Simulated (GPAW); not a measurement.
**A GW chain in GPAW: HfS2 (P-3m1)**

How does a plane-wave GW calculation on HfS2 (P-3m1) run from the first input to the gap?

Calculated with GPAW 26.7.0; PBE and many-body steps on it, plane waves.

**The experiments to reproduce.**

- Gap 1.96 eV: fundamental indirect gap, quoted from earlier experiment; bulk crystal (quoted in “Stress-Tuned Optical Transitions in Layered 1T-MX2 (M= Hf, Zr, Sn; X= S, Se) Crystals”, 2022, arxiv:2210.12074).

### 1. Set-up

Symmetry: P-3m1, No. 164, trigonal system. The conventional cell has a = 3.640 Å, b = 3.640 Å, c = 6.056 Å, α = 90.00°, β = 90.00°, γ = 120.00°. Hf has 6 S at 2.54 Å nearest. Nearest to S lie 3 Hf at 2.54 Å. Farther neighbours and most contacts between anions are not listed.

Coordinates:

```
Hf S
1.0
     3.63966    0.00000    0.00000
    -1.81983    3.15204    0.00000
     0.00000    0.00000    6.05556
Hf S
1 2
Direct
  0.00000 0.00000 0.00000
  0.66667 0.33333 0.76395
  0.33333 0.66667 0.23605
```

The cell and positions are those that the Materials Project relaxed with its own functionals (PBE, PBE+U or r2SCAN), kept fixed. Spin-orbit coupling is left out unless a step names it.

### 2. Ground state

This step: GPAW 26.7.0; DFT, PBE, plane waves, PAW.

The ground-state density comes first.

run.py reads:

```python
import json
import numpy as np
from gpaw.mpi import world
from ase import Atoms
from gpaw import GPAW, PW, FermiDirac

atoms = Atoms(['Hf', 'S', 'S'],
    cell=[[3.6396641800, 0.0000000000, 0.0000000000],
      [-1.8198320900, 3.1520416411, 0.0000000000],
      [0.0000000000, 0.0000000000, 6.0555624700]],
    scaled_positions=[[0.0000000000, 0.0000000000, 0.0000000000],
      [0.6666666667, 0.3333333333, 0.7639520500],
      [0.3333333333, 0.6666666667, 0.2360479500]],
    pbc=(True, True, True))
calc = GPAW(mode=PW(450),
    xc='PBE',
    kpts={'size': (6, 6, 4), 'gamma': True},
    occupations=FermiDirac(0.001),
    nbands=-7,
    convergence={'density': 1e-6, 'bands': -3},
    maxiter=100,
    txt='gs.txt')
atoms.calc = calc
res = {'energy': atoms.get_potential_energy()}
kpts = calc.get_ibz_k_points()
res['kpts'] = kpts
res['eigenvalues'] = [calc.get_eigenvalues(kpt=k) for k in range(len(kpts))]
res['n_electrons'] = calc.get_number_of_electrons()
calc.write('gs.gpw')

if world.rank == 0:
    with open('result.json', 'w') as f:
        json.dump(res, f, default=lambda x: x.tolist())
```

Started as:

```sh
> mpirun -n 4 gpaw python run.py
```

Numbers of over 12 decimals in the logs are rounded to 6 here.

The program printed:

```text
__  _  _
 | _ |_)|_||  |
 |__||  | ||/\| - 26.7.0

Input parameters:
  mode=PW(ecut=450.000000),
  convergence={'density': 1e-06, 'bands': -3},
  kpts=MonkhorstPack(size=(6, 6, 4), gamma=True),
  maxiter=100,
  nbands=-7,
  occupations=Occupations(name='fermi-dirac', width=0.001, fixmagmom=False),
  xc=XC(name='PBE')
  [... matrices ...]
Diagonalizing LCAO Hamiltonian
Converting LCAO to pw mode

            S

        S

       Hf

Atoms  # Å, Bohr magnetons
|   | symbol |         x |        y |        z |    initial magnetic moments |
| 0 |     Hf |  0.000000 | 0.000000 | 0.000000 | ( 0.0000,  0.0000,  0.0000) |
| 1 |      S |  1.819832 | 1.050681 | 4.626159 | ( 0.0000,  0.0000,  0.0000) |
| 2 |      S | -0.000000 | 2.101361 | 1.429403 | ( 0.0000,  0.0000,  0.0000) |

Unit cell  # Å
| periodic |         x |        y |        z |  lengths |     angles |
|      yes |  3.639664 | 0.000000 | 0.000000 | 3.639664 |  90.000000 |
|      yes | -1.819832 | 3.152042 | 0.000000 | 3.639664 |  90.000000 |
|      yes |  0.000000 | 0.000000 | 6.055562 | 6.055562 | 120.000000 |

Number of symmetries: 12
Symmetry operations  # r_c * U_cc + t_c -> r_c
|    | kind |            matrix            |
|  0 |  σ   |  1, 1, 0,  0,-1, 0,  0, 0, 1 |
|  1 |  S6  |  1, 1, 0, -1, 0, 0,  0, 0,-1 |
|  2 |  E   |  1, 0, 0,  0, 1, 0,  0, 0, 1 |
|  3 |  C2  |  1, 0, 0, -1,-1, 0,  0, 0,-1 |
|  4 |  C2  |  0, 1, 0,  1, 0, 0,  0, 0,-1 |
|  5 |  C3  |  0, 1, 0, -1,-1, 0,  0, 0, 1 |
|  6 |  S6  |  0,-1, 0,  1, 1, 0,  0, 0,-1 |
|  7 |  σ   |  0,-1, 0, -1, 0, 0,  0, 0, 1 |
|  8 |  σ   | -1, 0, 0,  1, 1, 0,  0, 0, 1 |
|  9 |  i   | -1, 0, 0,  0,-1, 0,  0, 0,-1 |
| 10 |  C3  | -1,-1, 0,  1, 0, 0,  0, 0, 1 |
| 11 |  C2  | -1,-1, 0,  0, 1, 0,  0, 0,-1 |

BZ-sampling:
  Number of BZ points: 144
  Number of IBZ points: 24

  Monkhorst-Pack size: [6, 6, 4]
  Monkhorst-Pack shift: [0.083333, 0.083333, 0.125]

K-points  # in reciprocal-cell coordinates
|     |                                coordinates |     weight |
|   0 | (  0.00000000,   0.00000000,   0.00000000) | 0.00694444 |
|   1 | (  0.00000000,   0.00000000,   0.25000000) | 0.01388889 |
|   2 | (  0.00000000,   0.00000000,   0.50000000) | 0.00694444 |
|   3 | (  0.16666667,   0.00000000,  -0.25000000) | 0.04166667 |
|   4 | (  0.16666667,   0.00000000,   0.00000000) | 0.04166667 |
|   5 | (  0.16666667,   0.00000000,   0.25000000) | 0.04166667 |
|   6 | (  0.16666667,   0.00000000,   0.50000000) | 0.04166667 |
|   7 | (  0.33333333,  -0.16666667,   0.00000000) | 0.04166667 |
|   8 | (  0.33333333,  -0.16666667,   0.25000000) | 0.08333333 |
|   9 | (  0.33333333,  -0.16666667,   0.50000000) | 0.04166667 |
| ... |                                            |            |
|  23 | (  0.50000000,   0.50000000,   0.50000000) | 0.02083333 |

Plane wave coefficients: 1528
Cutoff: 450.000000 eV

Spin-components: 1 (collinear spins)
Bands:           19
Projectors:      16
Spin-degeneracy: 2
Datatype:        complex128

  Storage: CPU
  Wave functions: 11_097_216 bytes (2_774_304 per core)
  Projectors: 13_433_472 bytes (3_358_368 per core)
  [... matrices ...]
Parallelization:
  kpt:    4
  domain: 1
  band:   1

Density:
  Valence electrons: 24.0
  Components: 1
  Grid points: [18 18 30]
  Charge: 0.0  # |e|

Potential:
  Grid points: [18 18 30]

species:
  Hf:
    name:    Hafnium
    Z:       72.0
    valence: 12
    core:    60
    charge:  0.0  # [|e|]
    compensation charges:
      type: gauss
      rc: 0.41  # [Å]
      lmax: 2
    cutoffs:
      filter: 2.36  # [Å]
      core: 4.02  # [Å]
    projectors
    | kind |    occ | energy [eV] | rcut [Å] |
    |   5s |  2.000 |     -66.831 |    1.397 |
    |   6s |  2.000 |      -5.097 |    1.397 |
    |   5p |  6.000 |     -35.599 |    1.307 |
    |   6p |  0.000 |      -1.401 |    1.307 |
    |   5d |  2.000 |      -2.699 |    1.334 |
    |    d |        |      24.513 |    1.334 |

    Using partial waves for Hf as LCAO basis

  S:
    name:    Sulfur
    Z:       16.0
    valence: 6
    core:    10
    charge:  0.0  # [|e|]
    compensation charges:
      type: gauss
      rc: 0.24  # [Å]
      lmax: 2
    cutoffs:
      filter: 1.77  # [Å]
      core: 1.66  # [Å]
    projectors
    | kind |    occ | energy [eV] | rcut [Å] |
    |   3s |  2.000 |     -17.254 |    0.974 |
    |   3p |  4.000 |      -7.008 |    0.979 |
    |    s |        |       9.957 |    0.974 |
    |    p |        |      20.203 |    0.979 |
    |    d |        |       0.000 |    0.900 |

    Using partial waves for S as LCAO basis

Reference energy: -431601.355070  # eV

eigensolver:
  PPCG
  Converge bands: -3
  niter=2

density mixing:
  MSR1-Mixer
  Pratt-step length: 0.05
  Maximum mixing coefficient: 0.75
  Old densities: 10
  SVD Regularization: 0.005
  Good broyden scale: 1.0
  Trust region scale: 1.0
  Backstep threshold: 4.0
  History deletion threshold: 6.0
  Fourier metric: weight=20.0, sigma=0.015

occupation numbers:
  Fermi-Dirac:
    width: 0.0010  # eV

poisson solver:
  ecut: 3600.000000  # eV

xc functional:
  name: PBE with 2 nearest neighbor stencil

Initialization done in: 1.042 s

convergence criteria:
- Maximum integral of absolute [dens]ity change: 1e-06 electrons / valence electron
- Maximum [total energy] change in last 3 cyles: 0.0005 eV / valence electron
- Maximum integral of absolute [eigenst]ate change: 4e-08 eV^2 / valence electron
maximum number of iterations: 100

SCF iterations
|iter     |     time |      energy | eigst |  dens |
|iter:   1|  |  -21.220885 | +0.83 |       |
|iter:   2|  |  -21.035425 | -0.73 | -1.01 |
|iter:   3|  |  -20.403769 | -0.59 | -1.06 |
|iter:   4|  |  -20.403919 | -1.29 | -1.57 |
|iter:   5|  |  -20.402927c| -2.16 | -1.85 |
|iter:   6|  |  -20.402143c| -2.91 | -2.09 |
|iter:   7|  |  -20.402160c| -4.57 | -3.31 |
|iter:   8|  |  -20.402162c| -5.56 | -3.70 |
|iter:   9|  |  -20.402162c| -6.82 | -4.62 |
|iter:  10|  |  -20.402162c| -7.50c| -5.38 |
|iter:  11|  |  -20.402162c| -7.97c| -6.00c|

Converged in 11 steps
SCF loop duration: 3.842 s (0.349 s/step)
Energy contributions relative to reference atoms: (reference = -431601.355070)
  [... matrices ...]
Energy contributions:
  Kinetic:          22.265338
  Coulomb:         -24.545221
  Zero:             -0.304863
  External:          0.000000
  Xc:              -17.817416
  Entropy:          -0.000000
  Spinorbit:         0.000000
  ----------------------------
  Free energy:     -20.402162
  Extrapolated:    -20.402162

dipole moment: (-6.613656, -11.455189, -22.007200)  # |e|*Ang

Fermi level: 5.519
Eigenvalues  # (at kpt = [0.000, 0.000, 0.000])
| band index |      eig [eV] | occ [0-2] |
|          0 |       -57.060 |     2.000 |
|        ... |               |           |
|          4 |        -8.166 |     2.000 |
|          5 |        -6.523 |     2.000 |
|          6 |         0.289 |     2.000 |
|          7 |         2.074 |     2.000 |
|          8 |         2.074 |     2.000 |
|          9 |         4.757 |     2.000 |
|         10 |         4.780 |     2.000 |
|         11 |         4.780 |     2.000 |
|         12 |         6.835 |     0.000 |
|         13 |         6.835 |     0.000 |
|         14 |         7.521 |     0.000 |
|         15 |        10.364 |     0.000 |
|         16 |        10.393 |     0.000 |
|         17 |        10.393 |     0.000 |
|         18 |        10.718 |     0.000 |

Gap: 1.225 eV
Transition (v -> c):
  (s=0, k=0, n=11, [0.00, 0.00, 0.00]) -> (s=0, k=23, n=12, [0.50, 0.50, 0.50])
Direct/indirect transitions are different
Direct gap: 1.978 eV
Transition at: (s=0, k=4, n=11, [0.17, 0.00, 0.00])
# Writing to gs.gpw (mode='')
  [... matrices ...]
```

Elapsed: 6.7 s, on 4 MPI ranks of Arm Neoverse V1, shared host; peak memory 0.63 GiB; 26 s of CPU time.

This step gave:

| Item | Value |
| --- | --- |
| total energy | -20.40 eV |
| gap | 1.225 eV |
| k of the valence top | 0, 0, 0 |
| k of the conduction bottom | 0.5, 0.5, 0.5 |
| least direct gap | 1.978 eV |

The gap is indirect, with the least direct gap 0.75 eV higher.

### 3. Bands along the symmetry lines

The cheap functional maps the bands first; the places of the edges decide which points the dearer methods must see.

run.py reads:

```python
import json
import numpy as np
from gpaw.mpi import world
from gpaw import GPAW

path = [[0.000000, 0.000000, 0.000000],
    [0.062500, 0.000000, 0.000000],
    [0.125000, 0.000000, 0.000000],
    [0.187500, 0.000000, 0.000000],
    [0.250000, 0.000000, 0.000000],
    [0.312500, 0.000000, 0.000000],
    [0.375000, 0.000000, 0.000000],
    [0.437500, 0.000000, 0.000000],
    [0.500000, 0.000000, 0.000000],
    [0.479167, 0.041667, 0.000000],
    [0.458333, 0.083333, 0.000000],
    [0.437500, 0.125000, 0.000000],
    [0.416667, 0.166667, 0.000000],
    [0.395833, 0.208333, 0.000000],
    [0.375000, 0.250000, 0.000000],
    [0.354167, 0.291667, 0.000000],
    [0.333333, 0.333333, 0.000000],
    [0.291667, 0.291667, 0.000000],
    [0.250000, 0.250000, 0.000000],
    [0.208333, 0.208333, 0.000000],
    [0.166667, 0.166667, 0.000000],
    [0.125000, 0.125000, 0.000000],
    [0.083333, 0.083333, 0.000000],
    [0.041667, 0.041667, 0.000000],
    [0.000000, 0.000000, 0.000000],
    [0.000000, 0.000000, 0.062500],
    [0.000000, 0.000000, 0.125000],
    [0.000000, 0.000000, 0.187500],
    [0.000000, 0.000000, 0.250000],
    [0.000000, 0.000000, 0.312500],
    [0.000000, 0.000000, 0.375000],
    [0.000000, 0.000000, 0.437500],
    [0.000000, 0.000000, 0.500000],
    [0.062500, 0.000000, 0.500000],
    [0.125000, 0.000000, 0.500000],
    [0.187500, 0.000000, 0.500000],
    [0.250000, 0.000000, 0.500000],
    [0.312500, 0.000000, 0.500000],
    [0.375000, 0.000000, 0.500000],
    [0.437500, 0.000000, 0.500000],
    [0.500000, 0.000000, 0.500000],
    [0.479167, 0.041667, 0.500000],
    [0.458333, 0.083333, 0.500000],
    [0.437500, 0.125000, 0.500000],
    [0.416667, 0.166667, 0.500000],
    [0.395833, 0.208333, 0.500000],
    [0.375000, 0.250000, 0.500000],
    [0.354167, 0.291667, 0.500000],
    [0.333333, 0.333333, 0.500000],
    [0.291667, 0.291667, 0.500000],
    [0.250000, 0.250000, 0.500000],
    [0.208333, 0.208333, 0.500000],
    [0.166667, 0.166667, 0.500000],
    [0.125000, 0.125000, 0.500000],
    [0.083333, 0.083333, 0.500000],
    [0.041667, 0.041667, 0.500000],
    [0.000000, 0.000000, 0.500000],
    [0.500000, 0.000000, 0.500000],
    [0.500000, 0.000000, 0.437500],
    [0.500000, 0.000000, 0.375000],
    [0.500000, 0.000000, 0.312500],
    [0.500000, 0.000000, 0.250000],
    [0.500000, 0.000000, 0.187500],
    [0.500000, 0.000000, 0.125000],
    [0.500000, 0.000000, 0.062500],
    [0.500000, -0.000000, 0.000000],
    [0.333333, 0.333333, 0.500000],
    [0.333333, 0.333333, 0.437500],
    [0.333333, 0.333333, 0.375000],
    [0.333333, 0.333333, 0.312500],
    [0.333333, 0.333333, 0.250000],
    [0.333333, 0.333333, 0.187500],
    [0.333333, 0.333333, 0.125000],
    [0.333333, 0.333333, 0.062500],
    [0.333333, 0.333333, 0.000000]]
calc = GPAW('gs.gpw').fixed_density(kpts=path,
    symmetry='off',
    nbands=22,
    convergence={'bands': 18},
    txt='bands.txt')
res = {}
kpts = calc.get_ibz_k_points()
res['kpts'] = kpts
res['eigenvalues'] = [calc.get_eigenvalues(kpt=k) for k in range(len(kpts))]
res['n_electrons'] = calc.get_number_of_electrons()

if world.rank == 0:
    with open('result.json', 'w') as f:
        json.dump(res, f, default=lambda x: x.tolist())
```

Started as:

```sh
> mpirun -n 4 gpaw python run.py
```

The program printed:

```text
Diagonalizing LCAO Hamiltonian
Converting LCAO to pw mode
convergence criteria:
- Maximum integral of absolute [eigenst]ate change: 4e-08 eV^2 / valence electron
maximum number of iterations: 100

SCF iterations
|iter     |     time |      energy | eigst |  dens |
|iter:   1|  |             | +0.93 |       |
|iter:   2|  |             | -0.31 |       |
|iter:   3|  |             | -1.58 |       |
[...]
|iter:   7|  |             | -5.56 |       |
|iter:   8|  |             | -6.59 |       |
|iter:   9|  |             | -7.49c|       |
SCF steps: 9
  __  _  _
 | _ |_)|_||  |
 |__||  | ||/\| - 26.7.0

Input parameters:
  mode=PW(ecut=450.000000),
  convergence={'bands': 18},
  gpts=array([18, 18, 30]),
  kpts=KPoints(kpts=array([[ 0.      ,  0.      ,  0.      ],
         [ 0.0625  ,  0.      ,  0.      ],
         [ 0.125   ,  0.      ,  0.      ],
         [ 0.1875  ,  0.      ,  0.      ],
[...]
[ 0.479167,  0.041667,  0.      ],
         [ 0.458333,  0.083333,  0.      ],
[...]
[ 0.416667,  0.166667,  0.      ],
[...]
[ 0.5     ,  0.      ,  0.0625  ],
         [ 0.5     , -0.      ,  0.      ],
[...]
[ 0.333333,  0.333333,  0.125   ],
         [ 0.333333,  0.333333,  0.0625  ],
         [ 0.333333,  0.333333,  0.      ]])),
  maxiter=100,
  nbands=22,
  occupations=Occupations(name='fermi-dirac', width=0.001, fixmagmom=False),
  parallel={},
  symmetry=Symmetry(point_group=False, time_reversal=False),
  xc=XC(name='PBE')
```

Wall time 12 s (4 MPI ranks); peak memory 0.71 GiB.

This step gave:

```yaml
gap: 1.187 eV
k_of_the_valence_top: 0.125, 0, 0
k_of_the_conduction_bottom: 0.5, 0, 0.5
least_direct_gap: 1.976 eV
```

The gap is 1.187 eV, −0.038 eV from the run before at this level.

Electronic bands along the path, in eV, zero at the top of the highest filled band:

```
    point  band 9  band 10  band 11  band 12  band 13  band 14  band 15  band 16
        Γ   -2.74    -0.06    -0.04    -0.04     2.02     2.02     2.70     5.55
  halfway   -2.58    -2.47    -0.98    -0.37     1.71     3.26     3.54     5.46
        M   -2.43    -2.38    -1.74    -1.24     1.33     4.04     4.06     6.37
  halfway   -2.46    -2.23    -2.08    -1.58     2.19     3.76     3.87     5.69
        K   -3.44    -2.02    -2.02    -1.62     2.62     3.73     3.73     5.72
  halfway   -2.97    -2.32    -1.60    -0.48     2.28     2.82     4.00     4.98
        Γ   -2.74    -0.06    -0.04    -0.04     2.02     2.02     2.70     5.55
  halfway   -2.73    -0.80    -0.08    -0.08     2.00     2.00     2.87     5.72
        A   -2.72    -1.60    -0.13    -0.13     1.99     1.99     2.96     5.89
  halfway   -2.48    -2.18    -0.97    -0.72     1.62     3.30     3.84     5.04
        L   -2.54    -2.26    -1.06    -0.90     1.19     4.03     4.10     5.87
  halfway   -2.47    -2.36    -1.79    -1.18     1.96     3.80     3.87     5.59
        H   -3.59    -2.02    -1.75    -1.75     2.78     3.45     3.45     6.22
  halfway   -2.54    -2.01    -1.65    -0.70     2.46     2.52     4.13     5.19
        A   -2.72    -1.60    -0.13    -0.13     1.99     1.99     2.96     5.89
jump to L   -2.54    -2.26    -1.06    -0.90     1.19     4.03     4.10     5.87
  halfway   -2.49    -2.30    -1.30    -1.15     1.28     4.04     4.08     5.94
        M   -2.43    -2.38    -1.74    -1.24     1.33     4.04     4.06     6.37
jump to H   -3.59    -2.02    -1.75    -1.75     2.78     3.45     3.45     6.22
  halfway   -3.52    -1.88    -1.88    -1.81     2.70     3.58     3.58     5.96
        K   -3.44    -2.02    -2.02    -1.62     2.62     3.73     3.73     5.72
```

### 4. Empty states on the mesh, 6×6×4 mesh, 167 bands

The sums over transitions need many empty states on a uniform mesh; this step solves for them.

run.py reads:

```python
import json
import numpy as np
from gpaw.mpi import world
from gpaw import GPAW

calc = GPAW('gs.gpw').fixed_density(kpts={'size': (6, 6, 4), 'gamma': True},
    parallel={'domain': 1, 'band': 1},
    txt='nscf.txt')
calc.diagonalize_full_hamiltonian(nbands=167)
calc.write('full.gpw', mode='all')
res = {}
kpts = calc.get_ibz_k_points()
res['kpts'] = kpts
res['eigenvalues'] = [calc.get_eigenvalues(kpt=k) for k in range(len(kpts))]
res['n_electrons'] = calc.get_number_of_electrons()

if world.rank == 0:
    with open('result.json', 'w') as f:
        json.dump(res, f, default=lambda x: x.tolist())
```

Started as:

```sh
> mpirun -n 4 gpaw python run.py
```

The program printed:

```text
Diagonalizing LCAO Hamiltonian
Converting LCAO to pw mode
convergence criteria:
- Maximum integral of absolute [eigenst]ate change: 4e-08 eV^2 / valence electron
maximum number of iterations: 100

SCF iterations
|iter     |     time |      energy | eigst |  dens |
|iter:   1|  |             | +0.59 |       |
|iter:   2|  |             | -0.67 |       |
|iter:   3|  |             | -1.91 |       |
[...]
|iter:   9|  |             | -6.42 |       |
|iter:  10|  |             | -6.99 |       |
|iter:  11|  |             | -7.48c|       |
SCF steps: 11
  __  _  _
 | _ |_)|_||  |
 |__||  | ||/\| - 26.7.0

Input parameters:
  mode=PW(ecut=450.000000),
  convergence={'density': 1e-06, 'bands': -3},
  gpts=array([18, 18, 30]),
  kpts=MonkhorstPack(size=(6, 6, 4), gamma=True),
  maxiter=100,
  nbands=19,
  occupations=Occupations(name='fermi-dirac', width=0.001, fixmagmom=False),
  parallel={'domain': 1, 'band': 1},
  xc=XC(name='PBE')
Matrix size: 1521x1521
# Writing to full.gpw (mode='all')
  [... matrices ...]

timing:  # [seconds]
  Total: 22.123  # ━━━━━━━━━━━━━━━━━━━━━━━━━━━━━━━━━━━━━━━━━━━━━━━━━━━━━━━━━━
```

Elapsed: 28 s, on 4 MPI ranks; peak memory 1.4 GiB.

This step gave:

- gap: 1.225 eV
- k of the valence top: 0, 0, 0
- k of the conduction bottom: 0.5, 0.5, 0.5
- least direct gap: 1.978 eV
- k points computed: 24
- lowest point of the top converged band, above the valence top: 90.6622 eV

On this mesh the gap is 1.225 eV.

[end of part 1 of 2]

[Paths, hosts, dates, memory and timing lines, banners, echoed tables and standing remarks are left out of the program output.]

[Logs are printed without paths, hosts, clocks, repeated set-up lines and the standing remarks that a program may print on its own settings, such as how far it seeks lower states.]

[Runs of the session that timed out or met a known fault of the program may be left out.]

[Hosts, paths, dates, database ids (printed as entryN), source tags and the programs' standing remarks are cut or masked in the printed files.]
